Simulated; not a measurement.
# Charge state +2 of C_i (6-fold void) in C (Fd-3m), part 2 of 2

Aim: the structure, spin and electronic states of C_i (6-fold void) in C (Fd-3m) with charge +2. The model is a cell of 128 host atoms with 1 C put in.

Plane-wave PAW DFT, PBEsol; relaxation and single points of a defect supercell at fixed charge in a uniform background.

So far. Step 2 (Relaxation, PBEsol): Among the bonds that opened: C77–C78 1.54 to 2.16 Å; C77–C70 1.54 to 2.18 Å.

## Step 3: Levels and charges at this geometry

Level of this step: plane-wave PAW DFT, PBEsol; single point of a charged defect supercell on the structure relaxed with PBEsol.

The relaxed structure is kept and the sampling changed to a 2×2×2 shifted mesh. This run also reports how far each state near the gap is spread.

The sampling is now a 2×2×2 shifted mesh.

The input, qp2.point/input.yaml:

```yaml
crystal:
  checkpoint: "../qp2.relax.run"
  host: checkpoint
total_charge: 2
basis:
  ecutwfc: 420
  xc_grid: 2
hamiltonian:
  xc: pbesol
kpoints:
  mp_grid: { grid: [2, 2, 2], shift: [0.5, 0.5, 0.5] }
scf:
  occupations: { method: fermi_dirac, width: 0.01 }
  max_iter: 60
output:
  forces: true
  eigenvalues: true
  charged_corrections:
    epsilon: 5.87
    static_epsilon: 5.87
    defect_position: [0.53125, 0.15625, 0.65625]
  eigenstates: { localisation: true }
  populations: true
checkpoint:
  read: "../qp2.relax.run"
  write: "../qp2.point.run"
  compress: false
  write_wavefunctions: false
  write_every: 100000
```

Started as:

```console
> dft run input.yaml --threads 8 --pin off --max-ram 22609MiB --backend cpu --events-out ev --progress --plain --runs-dir out
```

Numbers of over 12 decimals in the logs are rounded to 6 here.

The log of the run:

```text
[...]
Warning: at least one further symmetry operation maps every atom of the structure, as the run holds it, onto an atom to within 4.09e-5 (fractional), and is not used: no operation is sought that the atoms, as the run holds them, miss by more than 2.00e-5, [...]
crystal.checkpoint: the structure is that of <dir>, a `relax` run, at its step 19: its result, under pbesol at a charge of 2 e; 129 atoms read, 0 with a starting moment; crystal.structure_sha256 for this input is
[...]
Crystal: 129 atoms, lattice volume = 718.125 Å³
Basis set: ecut = 420 eV, 14163 PW (Γ), exchange–correlation on 144×144×144 points (8 copies of the dense FFT grid, shifted against one another)
Bands: 386, of which v1, the nominal top of the filled ones, is band 257 counted from 1 (256 counted from 0)
Symmetry: 1 space group operations
[...]
k-points: 4 of 8 (time reversal used)
[...]
iter 1 solved again at ethr=1.43e-5 eV; its pass at ethr=3.10e-3 eV (dr2=7.33e-2 eV) is discarded
[...]
SCF iter   6: F=-31837.378054 eV  HF=-31837.378054 eV  |F-HF|=3.39e-9  |Δ(HF+E_count)|=   3.69e-8  Δρ=8.95e-7  dr2=6.71e-9  ethr=1.95e-11  ⟨swp⟩=9.5  Hψ=6794  notcnv=0
SCF 1 converged in 6 iterations: F = -31837.378054 eV  dr2 = 6.71e-9
[...]
SCF converged after 6 iterations
Free energy (F): -31837.378054 eV
[...]
Internal energy: -31837.378054 eV  (E = F + TS)
E sigma→0 (E₀):  -31837.378054 eV
Fermi energy:    13.636541 eV
[...]
--- Forces (eV/Å), atoms counted from 1 ---
  atom   1  C      0.03606928     0.02177809     0.03609083
  atom   2  C     -0.03984006    -0.01120466    -0.03981811
  [... 37 atoms left out ...]
  atom  40  C      0.02940668    -0.03699578    -0.03976394
  [... 6 atoms left out ...]
  atom  47  C      0.02134194    -0.01856289     0.00296505
  atom  48  C     -0.02745937    -0.00279421    -0.05989234
  [... 21 atoms left out ...]
  atom  70  C     -0.25309204    -0.05161365    -0.24897406
  atom  71  C      0.16890606    -0.03540925     0.05467739
  atom  72  C     -0.02728806     0.03270108     0.00312430
  [... 4 atoms left out ...]
  atom  77  C     -0.02660761     0.47630450    -0.02519650
  atom  78  C      0.09285153     0.28295805     0.09316475
  atom  79  C      0.00041794    -0.02726966     0.05217660
  [... 49 atoms left out ...]
  atom 129  C      0.17182303    -0.42332288     0.16744154
  max |Σ_I F_I| component: 5.43e-6 eV/Å
--- Charged-cell corrections in eV (Makov–Payne, q = +2.000 e, ε = 5.870) ---
[...]
E_corr1          = +1.582401  (monopole, q²α_M/2εL)
[...]
--- Band table (eV) ---
[...]
[... further k-points left out ...]
--- Löwdin populations: 129 sites ---
  site symbol       q [e]
     0      C      3.9762
     1      C      3.9769
  [... 37 atoms left out ...]
    39      C      3.9816
  [... 6 atoms left out ...]
    46      C      3.9961
    47      C      3.9810
  [... 21 atoms left out ...]
    69      C      3.9632
    70      C      3.9543
    71      C      3.9856
  [... 4 atoms left out ...]
    76      C      3.7270
    77      C      3.9611
    78      C      3.9543
  [... 49 atoms left out ...]
   128      C      3.7318
  spilling = 0.003336 (of n_electrons = 514.000000)
```

Run time: 66 s. Hardware: 8 threads of Arm Neoverse V2, shared host; peak memory 5.3 GiB.

Under PBEsol at a 2×2×2 shifted mesh the largest force component on this structure is 0.48 eV/Å, so it isn't at rest in these settings.

States next to the filling edge at the first k-point, on the run's own zero (eigenstates.tsv). The participation number counts the atoms that a state is spread over, of 129; bands count from 0.

```
spin  band  energy (eV)  occupation  participation  largest share on  share
both   251       12.153        2.00          118.5               C17   0.02
both   252       12.323        2.00          117.9               C17   0.01
both   253       12.396        2.00          122.6                C2   0.01
both   254       12.851        2.00          114.1               C77   0.02
both   255       13.296        2.00           90.7              C129   0.06
both   256       13.401        2.00          120.7               C77   0.02
both   257       13.944        0.00            5.1               C77   0.43
both   258       13.974        0.00            5.6              C129   0.41
both   259       17.821        0.00           55.5               C77   0.06
both   260       17.921        0.00           79.5               C78   0.04
both   261       18.186        0.00          120.1               C78   0.01
```

Under PBEsol at the first k-point of a 2×2×2 shifted mesh, the highest filled state is spread over 121 of 129 atoms, and the lowest empty one, 0.54 eV above it, is spread over 5 of 129 atoms.

Löwdin populations of the atoms near the centre, and their excess over far atoms of the same element, which can also hold differences between inequivalent host sites (the log counts sites from 0):

```
atom  distance from the centre (Å)  electrons  excess
C129                          0.92      3.732  -0.244
 C78                          1.49      3.961  -0.014
 C70                          1.50      3.963  -0.012
 C79                          1.54      3.954  -0.021
 C72                          1.54      3.986   0.010
 C71                          1.55      3.954  -0.021
 C77                          2.07      3.727  -0.249
 C47                          2.29      3.996   0.021
```

From the caveats of place-levels on the PBEsol run of this state at a 2×2×2 shifted mesh, each cut to its opening words:

- charge +2: it parts from the run that its charge is read beside by 2 carriers, of which the mean alone is read, by its potential at epsilon 5.87, taken for that of held [...]
- charge +2: a band-filling correction moves a carrier to the host's band edge, which changes its energy by -0.729 eV
- charge +2: the far atoms show a dipole or second moment of the defect's charge, for which the correction takes or leaves out 0.105 eV: further moments aren't read, and [...]

## Step 4: Summary of results

* charge: +2
* total moment: none, the run has no spin polarisation
* energy gained in the first finished relaxation of this state as set up: 12.72 eV, from the start as set up
* largest displacement from the places given at the start: 0.92 Å
* neighbours of C129: C 1.29, C 1.39, C 1.40, C 2.17, C 2.17, C 2.19, C 2.19, C 2.20, C 2.20 Å
* highest filled state at the first k-point: spread over 121 of 129 atoms
* lowest empty state at the first k-point: 0.54 eV above it, spread over 5 of 129 atoms

In words: At charge +2 the cell relaxes by 12.72 eV from its start (a figure that depends in part on that start) in its first finished relaxation; after the last one (PBEsol) atoms stand up to 0.92 Å from the places given at the start; at the first k-point the highest filled state is spread over 121 of 129 atoms and the lowest empty one lies 0.54 eV above it. place-levels (PBEsol) holds charge +2 at 0 μB (lowest) and 2 μB (0.44 eV over the lowest), and puts (+2/+1) at 0.00 eV (with band filling) above the valence top, with a gap of 4.02 eV. The energy fell by 12.718 eV from the randomly displaced start; against the sites as typed, C129 ends farthest off, by 0.92 Å, once the mean shift is taken out. C129 ends 0.92 Å from where it was put, so the defect's name tells the start alone. Against a neutral run at the same places, place-levels reads the difference in charge as narrow (1.09 Å where it is widest against the cell, wide from 1.42 Å); the carrier so read can be that of either run. Under PBEsol at a 2×2×2 shifted mesh, the place-levels run that reads this state adds a band-filling term of -0.73 eV, which it does where it finds carriers beyond a band edge of the host. What this leaves open: PBEsol makes the gap too small and tends to spread out bound carriers; force components of up to 0.48 eV/Å remain in a run at the final settings.

[Logs are printed without paths, hosts, clocks, repeated set-up lines and the standing remarks that a program may print on its own settings, such as how far it seeks lower states.]

[Hosts, paths, dates, database ids (printed as entryN), source tags and the programs' standing remarks are cut or masked in the printed files.]

[A defect's name tells the site on which it was built; relaxed atoms can leave that site.]

[For some hosts the program warned that the k-mesh of the response run may be too coarse for force constants and the static dielectric constant; such warnings are not shown here.]
